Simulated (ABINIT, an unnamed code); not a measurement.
# BaSnF6 (R-3): Bethe-Salpeter spectra with ABINIT, part 2 of 3

Wanted: excitons and ε₂ of BaSnF6 (R-3), with cost.

ABINIT 10.8.3 and the unnamed code; PBEsol and many-body steps on it, plane waves. Known limits of the many-body steps: not at the basis limit; exchange with frozen shells missing; no spin-orbit coupling; coarse k mesh; bindings not settled in the k mesh.

So far. Step 5 (Excitons): The lowest state lies at 6.878 eV, 2.170 eV under the direct gap. Step 6 (Triplet (no exchange term)): The lowest triplet lies at 6.852 eV; without spin-orbit coupling triplets are dark, so no spectrum is read.

**7. Beyond Tamm-Dancoff**

Level of this step: Bethe-Salpeter equation on PBEsol with a scissors shift, plane waves, norm-conserving pseudopotentials (ABINIT).

The input, run.abi:

```
acell 3*1.0 Angstrom
rprim 
  3.701286472037 2.136938740979 2.468737320700
  -3.701286472037 2.136938740979 2.468737320700
  0.000000000000 -4.273877481957 2.468737320700
ntypat 3
znucl 56 50 9
natom 8
typat 1 2 3 3 3 3 3 3
xred 
  0.000000000000 0.000000000000 0.000000000000
  0.500000000000 0.500000000000 0.500000000000
  0.270237980000 0.163880790000 0.569378450000
  0.569378450000 0.270237980000 0.163880790000
  0.836119210000 0.430621550000 0.729762020000
  0.430621550000 0.729762020000 0.836119210000
  0.729762020000 0.836119210000 0.430621550000
  0.163880790000 0.569378450000 0.270237980000
pp_dirpath "pseudos"
pseudos "Ba.upf, Sn.upf, F.upf"
ecut 36
ngkpt 2 2 2
nshiftk 1
shiftk 0 0 0
kptopt 1
chksymbreak 0
istwfk *1
occopt 1
irdwfk 1
optdriver 99
bs_calctype 1
mbpt_sciss 3.740 eV
bs_loband 17
nband 35
bs_exchange_term 1
bs_coulomb_term 11
bs_coupling 1
bs_algorithm 1
bs_freq_mesh 0 13 0.1 eV
zcut 0.15 eV
ecuteps 3.6
ecutwfn 18
inclvkb 2
irdscr 1
indata_prefix "in"
outdata_prefix "out"
tmpdata_prefix "tmp"
```

On the command line:

```
$ OMP_NUM_THREADS=1 mpirun -n 4 abinit run.abi > log
```

Numbers of over 12 decimals in the logs are rounded to 6 here.

The program printed:

```text
.Version 10.8.3 of ABINIT. v10.8.2 released Aug 2026.

 Symmetries : space group R-3 (#148); Bravais hR (rhombohedral)
[... echo of the input left out ...]
== DATASET  1 ==================================================================
-   mpi_nproc: 4, omp_nthreads: 1 (-1 if OMP is not activated)

--- !DatasetInfo
iteration_state: {dtset: 1, }
dimensions: {natom: 8, nkpt: 4, mband: 35, nsppol: 1, nspinor: 1, nspden: 1, mpw: 2918, }
cutoff_energies: {ecut:  18.0, pawecutdg:  -1.0, }
electrons: {nelect:   6.60000000E+01, charge:   0.00000000E+00, occopt:   1.00000000E+00, tsmear:   1.00000000E-02, }

 Exciton: Calculation of dielectric properties by solving the Bethe-Salpeter equation
 in frequency domain and reciprocal space on a transitions basis set.
 Based on a program developed by L. Reining, V. Olevano, F. Sottile,
 S. Albrecht, and G. Onida. Incorporated in ABINIT by M. Giantomassi.

.Using double precision arithmetic ; gwpc =  8

[... cell and pseudopotentials left out ...]
--------------------------------------------------------------------------------

 ==== K-mesh for the wavefunctions ====
 Number of points in the irreducible wedge :     4
[... list of points left out ...]
 Together with  6 symmetry operations and time-reversal symmetry
 yields     8 points in the full Brillouin Zone.

 ==== Q-mesh for the screening function ====
 Number of points in the irreducible wedge :     4
[... list of points left out ...]
 Together with  6 symmetry operations and time-reversal symmetry
 yields     8 points in the full Brillouin Zone.

 vcoul_init : cutoff-mode = AUXILIARY_FUNCTION
 q-points for optical limit:   1
     1)      0.000010    0.000020    0.000030
 setmesh: FFT mesh size selected  =    25x   25x   25
          total number of points  =        15625

[...]
q = (  0.000000  0.000000  1.457823) [r.l.u.]
 q = (  1.113196 -1.113196  0.000000) [r.l.u.]
 q = (  0.642704  0.642704 -1.285408) [r.l.u.]
 q = (  0.742496  0.742496  0.742496) [r.l.u.]
 Number of electrons calculated from density =   65.8541; Expected =   66.0000
 average of density, n =  0.083294
 r_s =    1.4205
 omega_plasma =   27.8396 [eV]

. Writing resonant excitonic Hamiltonian on file out_BSR; file size=   0.00 [Gb].
. Writing coupling excitonic Hamiltonian on file out_BSC; file size=   0.00 [Gb].
. Direct diagonalization of the full excitonic Hamiltonian, Matrix size= 544
. Using LAPACK sequential version to solve FHv = ev with H positive definite.
 First excitonic eigenvalue:    6.91 [eV].
 Last  excitonic eigenvalue:   14.96 [eV].

 GW  direct gap       9.05  0.00 [eV]
 EXC direct gap       6.91  0.00 [eV]
 EXC binding energy   2.13  0.00 [eV]

 Excitonic eigenvalues up to the GW energy gap [eV]
273 (  6.91  0.00)
274 (  7.23  0.00)
275 (  7.24  0.00)
[...]
306 (  9.03  0.00)
307 (  9.03  0.00)

 Macroscopic dielectric function:
 omega [eV] <KS_RPA_nlf>  <GW_RPA_nlf>  <BSE>
   0.0000   1.4612   0.0000   1.3114   0.0000   1.3603   0.0000
   0.1000   1.4613   0.0002   1.3114   0.0001   1.3603   0.0001
   0.2000   1.4615   0.0005   1.3115   0.0001   1.3604   0.0003
[...]
0.8000   1.4665   0.0020   1.3129   0.0006   1.3631   0.0011
   0.9000   1.4680   0.0023   1.3133   0.0006   1.3638   0.0012

 Writing KS-RPA macroscopic dielectric function without local fields to file: out_RPA_NLF_MDF
 Writing GW-RPA macroscopic dielectric function without local fields to file: out_GW_NLF_MDF
 Writing EXC Macroscopic dielectric function to file: out_EXC_MDF

== END DATASET(S) ==============================================================
================================================================================

 -outvars: echo values of variables after computation  --------
           etotal      0.0000000000E+00
            nband          35
             nkpt           4
          spgroup         148
 [... the other variables as echoed above ...]

 Calculation completed.
```

Numbers from this step:

```yaml
direct_gap_of_the_transition_levels: 9.048 eV
transitions_in_the_window: 272
lowest_state: 6.91 eV
binding_of_the_lowest_state_below_the_direct_gap: 2.138 eV
coulomb_term_of_one_mesh_cell: 1.736 eV
```

The binding is 1.2 times the screened Coulomb term of one mesh cell (1.74 eV), so it is not shown settled.

The lowest state lies at 6.910 eV, 2.138 eV under the direct gap.

**8. Dielectric constant by perturbation theory**

This step: unnamed code; DFT, PBEsol, linear response to an electric field, plane waves, PAW.

The response to a uniform field gives ε∞, a yardstick for the screening that GW builds on its mesh.

The input, input.yaml:

```yaml
crystal:
  lattice:
    - [3.701286472, 2.136938741, 2.4687373207]
    - [-3.701286472, 2.136938741, 2.4687373207]
    - [0.0, -4.273877482, 2.4687373207]
  atoms:
    - { symbol: Ba, position: [0.0, 0.0, 0.0] }
    - { symbol: Sn, position: [0.5, 0.5, 0.5] }
    - { symbol: F, position: [0.27023798, 0.16388079, 0.56937845] }
    - { symbol: F, position: [0.56937845, 0.27023798, 0.16388079] }
    - { symbol: F, position: [0.83611921, 0.43062155, 0.72976202] }
    - { symbol: F, position: [0.43062155, 0.72976202, 0.83611921] }
    - { symbol: F, position: [0.72976202, 0.83611921, 0.43062155] }
    - { symbol: F, position: [0.16388079, 0.56937845, 0.27023798] }
kpoints:
  mp_grid: { grid: [4, 4, 4] }
hamiltonian:
  xc: pbesol
scf:
  occupations: { method: fixed }
dielectric: {}
```

On the command line:

```
$ dft run input.yaml --threads 4 --pin off --max-ram 5529MiB --backend cpu --events-out ev --progress --plain --runs-dir out
```

The program printed:

```text
Engine: dft, aarch64-unknown-linux-gnu
Pseudopotentials: kind: paw
Pseudopotential: Ba, paw, valence charge 10, recommended cutoff 420 eV (normal), Ba.paw
Pseudopotential: Sn, paw, valence charge 14, recommended cutoff 420 eV (normal), Sn.paw
Pseudopotential: F, paw, valence charge 7, recommended cutoff 420 eV (normal), F.paw
Functional definition: PBEsol
  exchange = pbesol_x
  correlation = pbesol_c
[...]
site 4:
[...]
site 5:
[...]
site 6:
[...]
0.03897   -0.20669   -1.10490
    site 7:
        -1.28545    0.24351   -0.22679
         0.25606   -0.83865    0.05637
        -0.19848    0.06960   -1.10490
  Z* charge neutrality: 2.846e-2 e pre-enforcement
  solved inside a basis spanned on kpoints, on 4×4×4 k-points, its susceptibility summed on 8×8×8: ε∞ is read to err by 6.1e-3, Z* by 2.6e-2 e (field_mesh: kpoints solves on kpoints); Z* is corrected for what the basis lacks
[key lines of the parts left out:]
SCF converged after 8 iterations
Free energy (F): -16622.980882 eV
Fermi energy:    3.224471 eV
```

Wall time 77 s (4 threads); peak memory 1.1 GiB; 4.9 min of CPU time.

The field response gives a mean ε∞ of 2.47, which the model screening below takes as its input.

**9. Model screening**

This step: ABINIT 10.8.3; Bethe-Salpeter equation on PBEsol with a scissors shift, plane waves, norm-conserving pseudopotentials.

run.abi: that of step 7 with these lines changed.

```diff
@@ -32,9 +32,9 @@
 mbpt_sciss 3.740 eV
-bs_loband 17
-nband 35
+bs_loband 16
+nband 38
 bs_exchange_term 1
-bs_coulomb_term 11
-bs_coupling 1
-bs_algorithm 1
-bs_freq_mesh 0 13 0.1 eV
+bs_coulomb_term 21
+bs_coupling 0
+bs_algorithm 2
+bs_freq_mesh 0 15 0.1 eV
 zcut 0.15 eV
@@ -43,3 +43,6 @@
 inclvkb 2
-irdscr 1
+mdf_epsinf 2.47
+irdden 1
+bs_haydock_niter 300
+bs_haydock_tol -0.02 0
 indata_prefix "in"
```

On the command line:

```
$ OMP_NUM_THREADS=1 mpirun -n 4 abinit run.abi > log
```

The program printed:

```text
.Version 10.8.3 of ABINIT. v10.8.2 released Aug 2026.

 Symmetries : space group R-3 (#148); Bravais hR (rhombohedral)
[... echo of the input left out ...]
== DATASET  1 ==================================================================
-   mpi_nproc: 4, omp_nthreads: 1 (-1 if OMP is not activated)

--- !DatasetInfo
iteration_state: {dtset: 1, }
dimensions: {natom: 8, nkpt: 4, mband: 38, nsppol: 1, nspinor: 1, nspden: 1, mpw: 2918, }
cutoff_energies: {ecut:  18.0, pawecutdg:  -1.0, }
[...]
0.1000   1.6989   0.0003   1.4870   0.0001   1.5912   0.0002
   0.2000   1.6992   0.0006   1.4871   0.0002   1.5914   0.0004
[...]
0.8000   1.7055   0.0026   1.4890   0.0008   1.5951   0.0015
   0.9000   1.7073   0.0029   1.4896   0.0009   1.5962   0.0017

== END DATASET(S) ==============================================================
================================================================================

 -outvars: echo values of variables after computation  --------
           etotal      0.0000000000E+00
            nband          38
             nkpt           4
          spgroup         148
 [... the other variables as echoed above ...]

 Calculation completed.
```

Numbers from this step:

* direct gap of the transition levels: 9.048 eV
* transitions in the window: 720
* Coulomb term of one mesh cell: 1.690 eV

**10. Empty states on the mesh, 4×4×4 mesh, 53 bands**

This step: DFT, PBEsol, plane waves, norm-conserving pseudopotentials.

run.abi: that of step 9 with these lines changed.

```diff
@@ -21,28 +21,15 @@
 ecut 36
-ngkpt 2 2 2
+ngkpt 4 4 4
 nshiftk 1
-shiftk 0 0 0
-kptopt 1
+shiftk 0.11 0.21 0.31
+kptopt 3
 chksymbreak 0
+iscf -2
+irdden 1
 istwfk *1
-occopt 1
-irdwfk 1
-optdriver 99
-bs_calctype 1
-mbpt_sciss 3.740 eV
-bs_loband 16
-nband 38
-bs_exchange_term 1
-bs_coulomb_term 21
-bs_coupling 0
-bs_algorithm 2
-bs_freq_mesh 0 15 0.1 eV
-zcut 0.15 eV
-ecuteps 3.6
-ecutwfn 18
-inclvkb 2
-mdf_epsinf 2.47
-irdden 1
-bs_haydock_niter 300
-bs_haydock_tol -0.02 0
+nband 53
+nbdbuf 4
+tolwfr 1e-09
+nstep 60
+prtvol 0
 indata_prefix "in"
```

The program printed:

```text
.Version 10.8.3 of ABINIT. v10.8.2 released Aug 2026.

 Symmetries : space group R-3 (#148); Bravais hR (rhombohedral)
[... echo of the input left out ...]
== DATASET  1 ==================================================================
-   mpi_nproc: 4, omp_nthreads: 1 (-1 if OMP is not activated)

--- !DatasetInfo
iteration_state: {dtset: 1, }
dimensions: {natom: 8, nkpt: 64, mband: 53, nsppol: 1, nspinor: 1, nspden: 1, mpw: 8185, }
cutoff_energies: {ecut:  36.0, pawecutdg:  -1.0, }
[...]
0.01144    0.21075    0.36878    0.36935    0.38808    0.39459    0.39753    0.42651
   0.42988    0.43587    0.48387    0.57765    0.58179    0.58783    0.60489    0.61180
   0.61549    0.63838    0.71679    0.72405    0.74962
 prteigrs : prtvol=0 or 1, do not print more k-points.

== END DATASET(S) ==============================================================
================================================================================

 -outvars: echo values of variables after computation  --------
            nband          53
             nkpt          64
          spgroup         148
 [... the other variables as echoed above ...]

 Calculation completed.
```

This step gave:

* gap: 5.413 eV
* k of the valence top: 0.0275, 0.3025, 0.0775
* k of the conduction bottom: 0.0275, 0.0525, 0.0775
* least direct gap: 5.424 eV
* k points computed: 64
* lowest point of the top converged band, above the valence top: 16.43 eV

On this mesh the gap is 5.413 eV.

**11. Denser, shifted k mesh (4×4×4)**

This step: Bethe-Salpeter equation on PBEsol with a scissors shift, plane waves, norm-conserving pseudopotentials.

run.abi: that of step 10 with these lines changed.

```diff
@@ -26,10 +26,23 @@
 chksymbreak 0
-iscf -2
+istwfk *1
+occopt 1
+irdwfk 1
+optdriver 99
+bs_calctype 1
+mbpt_sciss 3.740 eV
+bs_loband 16
+nband 39
+bs_exchange_term 1
+bs_coulomb_term 21
+bs_coupling 0
+bs_algorithm 2
+bs_freq_mesh 0 15 0.1 eV
+zcut 0.15 eV
+ecuteps 3
+ecutwfn 18
+inclvkb 2
+mdf_epsinf 2.47
 irdden 1
-istwfk *1
-nband 53
-nbdbuf 4
-tolwfr 1e-09
-nstep 60
-prtvol 0
+bs_haydock_niter 300
+bs_haydock_tol -0.02 0
 indata_prefix "in"
```

The program printed:

```text
.Version 10.8.3 of ABINIT. v10.8.2 released Aug 2026.

 Symmetries : space group R-3 (#148); Bravais hR (rhombohedral)
[... echo of the input left out ...]
== DATASET  1 ==================================================================
-   mpi_nproc: 4, omp_nthreads: 1 (-1 if OMP is not activated)

--- !DatasetInfo
iteration_state: {dtset: 1, }
dimensions: {natom: 8, nkpt: 64, mband: 39, nsppol: 1, nspinor: 1, nspden: 1, mpw: 2925, }
cutoff_energies: {ecut:  18.0, pawecutdg:  -1.0, }
[...]
0.1000   1.7231   0.0003   1.5100   0.0001   1.6275   0.0002
   0.2000   1.7234   0.0006   1.5101   0.0002   1.6277   0.0004
[...]
0.8000   1.7293   0.0024   1.5120   0.0008   1.6315   0.0015
   0.9000   1.7310   0.0027   1.5125   0.0009   1.6326   0.0017

== END DATASET(S) ==============================================================
================================================================================

 -outvars: echo values of variables after computation  --------
           etotal      0.0000000000E+00
            nband          39
             nkpt          64
          spgroup         148
 [... the other variables as echoed above ...]

 Calculation completed.
```

Numbers from this step:

```
direct gap of the transition levels : 9.164 eV
transitions in the window           : 6912
Coulomb term of one mesh cell       : 0.8452 eV
```

The ε₂ has structure finer than the step of the table below, so its rows give means over 0.5 eV, whole bins alone (the curve runs from 0 to 15 eV). Peaks (eV: height): BSE 7.60: 2.40, 8.10: 2.23, 10.40: 1.66, 11.40: 4.65; no electron-hole interaction 10.70: 1.27, 14.00: 3.01; Kohn-Sham, no shift 6.90: 1.27, 10.30: 3.00.

Mean over the three Cartesian directions of q; broadening 0.15 eV; transition window only. Limits: finite bands, cutoff and mesh; exchange with frozen shells missing; no spin-orbit coupling; exciton not shown settled in the k mesh. ε₂ against photon energy; means over each step:

```csv
photon energy (eV),BSE,no electron-hole interaction,"Kohn-Sham, no shift"
0.5,9.3e-4,4.7e-4,0.00147
1.0,0.00191,9.5e-4,0.00302
1.5,0.00294,0.00147,0.00473
2.0,0.00412,0.00199,0.00673
2.5,0.00545,0.00259,0.00918
3.0,0.00705,0.00323,0.0124
3.5,0.00904,0.00398,0.0168
4.0,0.0116,0.00481,0.0238
4.5,0.0151,0.00581,0.0364
5.0,0.0203,0.00700,0.0724
5.5,0.0285,0.00849,0.259
6.0,0.0437,0.0104,0.647
6.5,0.0793,0.0129,1.07
7.0,0.228,0.0165,1.21
7.5,1.46,0.0218,0.925
8.0,1.69,0.0308,0.538
8.5,0.568,0.0504,0.613
9.0,0.365,0.146,1.76
9.5,0.679,0.411,2.47
10.0,1.20,0.927,2.72
10.5,1.41,1.18,2.77
11.0,1.50,1.12,2.05
11.5,3.72,0.679,1.16
12.0,2.28,0.498,0.682
12.5,1.31,1.04,0.397
13.0,1.02,2.38,0.371
13.5,0.735,2.50,0.260
14.0,0.527,2.91,0.0876
14.5,0.428,2.43,0.0876
```

**12. Empty states on the mesh, 4×4×4 mesh, 53 bands**

This step: DFT, PBEsol, plane waves, norm-conserving pseudopotentials.

run.abi: that of step 11 with these lines changed.

```diff
@@ -26,23 +26,10 @@
 chksymbreak 0
+iscf -2
+irdden 1
 istwfk *1
-occopt 1
-irdwfk 1
-optdriver 99
-bs_calctype 1
-mbpt_sciss 3.740 eV
-bs_loband 16
-nband 39
-bs_exchange_term 1
-bs_coulomb_term 21
-bs_coupling 0
-bs_algorithm 2
-bs_freq_mesh 0 15 0.1 eV
-zcut 0.15 eV
-ecuteps 3
-ecutwfn 18
-inclvkb 2
-mdf_epsinf 2.47
-irdden 1
-bs_haydock_niter 300
-bs_haydock_tol -0.02 0
+nband 53
+nbdbuf 4
+tolwfr 1e-09
+nstep 60
+prtvol 0
 indata_prefix "in"
```

The program printed:

```text
.Version 10.8.3 of ABINIT. v10.8.2 released Aug 2026.

 Symmetries : space group R-3 (#148); Bravais hR (rhombohedral)
[... echo of the input left out ...]
== DATASET  1 ==================================================================
-   mpi_nproc: 4, omp_nthreads: 1 (-1 if OMP is not activated)

--- !DatasetInfo
iteration_state: {dtset: 1, }
dimensions: {natom: 8, nkpt: 64, mband: 53, nsppol: 1, nspinor: 1, nspden: 1, mpw: 8185, }
cutoff_energies: {ecut:  36.0, pawecutdg:  -1.0, }
[...]
0.01144    0.21075    0.36878    0.36935    0.38808    0.39459    0.39753    0.42651
   0.42988    0.43587    0.48387    0.57765    0.58179    0.58783    0.60489    0.61180
   0.61549    0.63838    0.71679    0.72405    0.74962
 prteigrs : prtvol=0 or 1, do not print more k-points.

== END DATASET(S) ==============================================================
================================================================================

 -outvars: echo values of variables after computation  --------
            nband          53
             nkpt          64
          spgroup         148
 [... the other variables as echoed above ...]

 Calculation completed.
```

Numbers from this step:

- gap: 5.413 eV
- k of the valence top: 0.0275, 0.3025, 0.0775
- k of the conduction bottom: 0.0275, 0.0525, 0.0775
- least direct gap: 5.424 eV
- k points computed: 64
- lowest point of the top converged band, above the valence top: 16.43 eV

On this mesh the gap is 5.413 eV.

**13. Denser, shifted k mesh (4×4×4)**

This step: Bethe-Salpeter equation on PBEsol with a scissors shift, plane waves, norm-conserving pseudopotentials.

run.abi: that of step 12 with these lines changed.

```diff
@@ -26,10 +26,23 @@
 chksymbreak 0
-iscf -2
+istwfk *1
+occopt 1
+irdwfk 1
+optdriver 99
+bs_calctype 1
+mbpt_sciss 3.740 eV
+bs_loband 16
+nband 39
+bs_exchange_term 1
+bs_coulomb_term 21
+bs_coupling 0
+bs_algorithm 2
+bs_freq_mesh 0 15 0.1 eV
+zcut 0.15 eV
+ecuteps 3
+ecutwfn 18
+inclvkb 2
+mdf_epsinf 2.47
 irdden 1
-istwfk *1
-nband 53
-nbdbuf 4
-tolwfr 1e-09
-nstep 60
-prtvol 0
+bs_haydock_niter 300
+bs_haydock_tol -0.02 0
 indata_prefix "in"
```

The program printed:

```text
.Version 10.8.3 of ABINIT. v10.8.2 released Aug 2026.

 Symmetries : space group R-3 (#148); Bravais hR (rhombohedral)
[... echo of the input left out ...]
== DATASET  1 ==================================================================
-   mpi_nproc: 4, omp_nthreads: 1 (-1 if OMP is not activated)

--- !DatasetInfo
iteration_state: {dtset: 1, }
dimensions: {natom: 8, nkpt: 64, mband: 39, nsppol: 1, nspinor: 1, nspden: 1, mpw: 2925, }
cutoff_energies: {ecut:  18.0, pawecutdg:  -1.0, }
[...]
0.1000   1.7231   0.0003   1.5100   0.0001   1.6275   0.0002
   0.2000   1.7234   0.0006   1.5101   0.0002   1.6277   0.0004
[...]
0.8000   1.7293   0.0024   1.5120   0.0008   1.6315   0.0015
   0.9000   1.7310   0.0027   1.5125   0.0009   1.6326   0.0017

== END DATASET(S) ==============================================================
================================================================================

 -outvars: echo values of variables after computation  --------
           etotal      0.0000000000E+00
            nband          39
             nkpt          64
          spgroup         148
 [... the other variables as echoed above ...]

 Calculation completed.
```

This step gave:

- direct gap of the transition levels: 9.164 eV
- transitions in the window: 6912
- Coulomb term of one mesh cell: 0.8452 eV

The ε₂ has structure finer than the step of the table below, so its rows give means over 0.5 eV, whole bins alone (the curve runs from 0 to 15 eV). Peaks (eV: height): BSE 7.60: 2.40, 8.10: 2.23, 10.40: 1.66, 11.40: 4.65; no electron-hole interaction 10.70: 1.27, 14.00: 3.01; Kohn-Sham, no shift 6.90: 1.27, 10.30: 3.00.

Mean over the three Cartesian directions of q; broadening 0.15 eV; transition window only. Limits: finite bands, cutoff and mesh; exchange with frozen shells missing; no spin-orbit coupling; exciton not shown settled in the k mesh. The ε₂ by photon energy; means over each step:

(Unchanged from step 11.)

[end of part 2 of 3]

[Paths, hosts, dates, memory and timing lines, banners, echoed tables and standing remarks are left out of the program output.]

[Logs are printed without paths, hosts, clocks, repeated set-up lines and the standing remarks that a program may print on its own settings, such as how far it seeks lower states.]

[Runs of the session that timed out or met a known fault of the program may be left out.]

[Hosts, paths, dates, database ids (printed as entryN), source tags and the programs' standing remarks are cut or masked in the printed files.]

[G0W0 gaps are taken among the corrected bands and points alone; a level outside them can change the order at an edge.]

[Where the unnamed code stands beside ABINIT at settings called matched, ABINIT's density can come from a denser mesh and the files from another edition; pairs whose starting gaps differed by over 0.03 eV were left out, so agreement reads better than it is.]
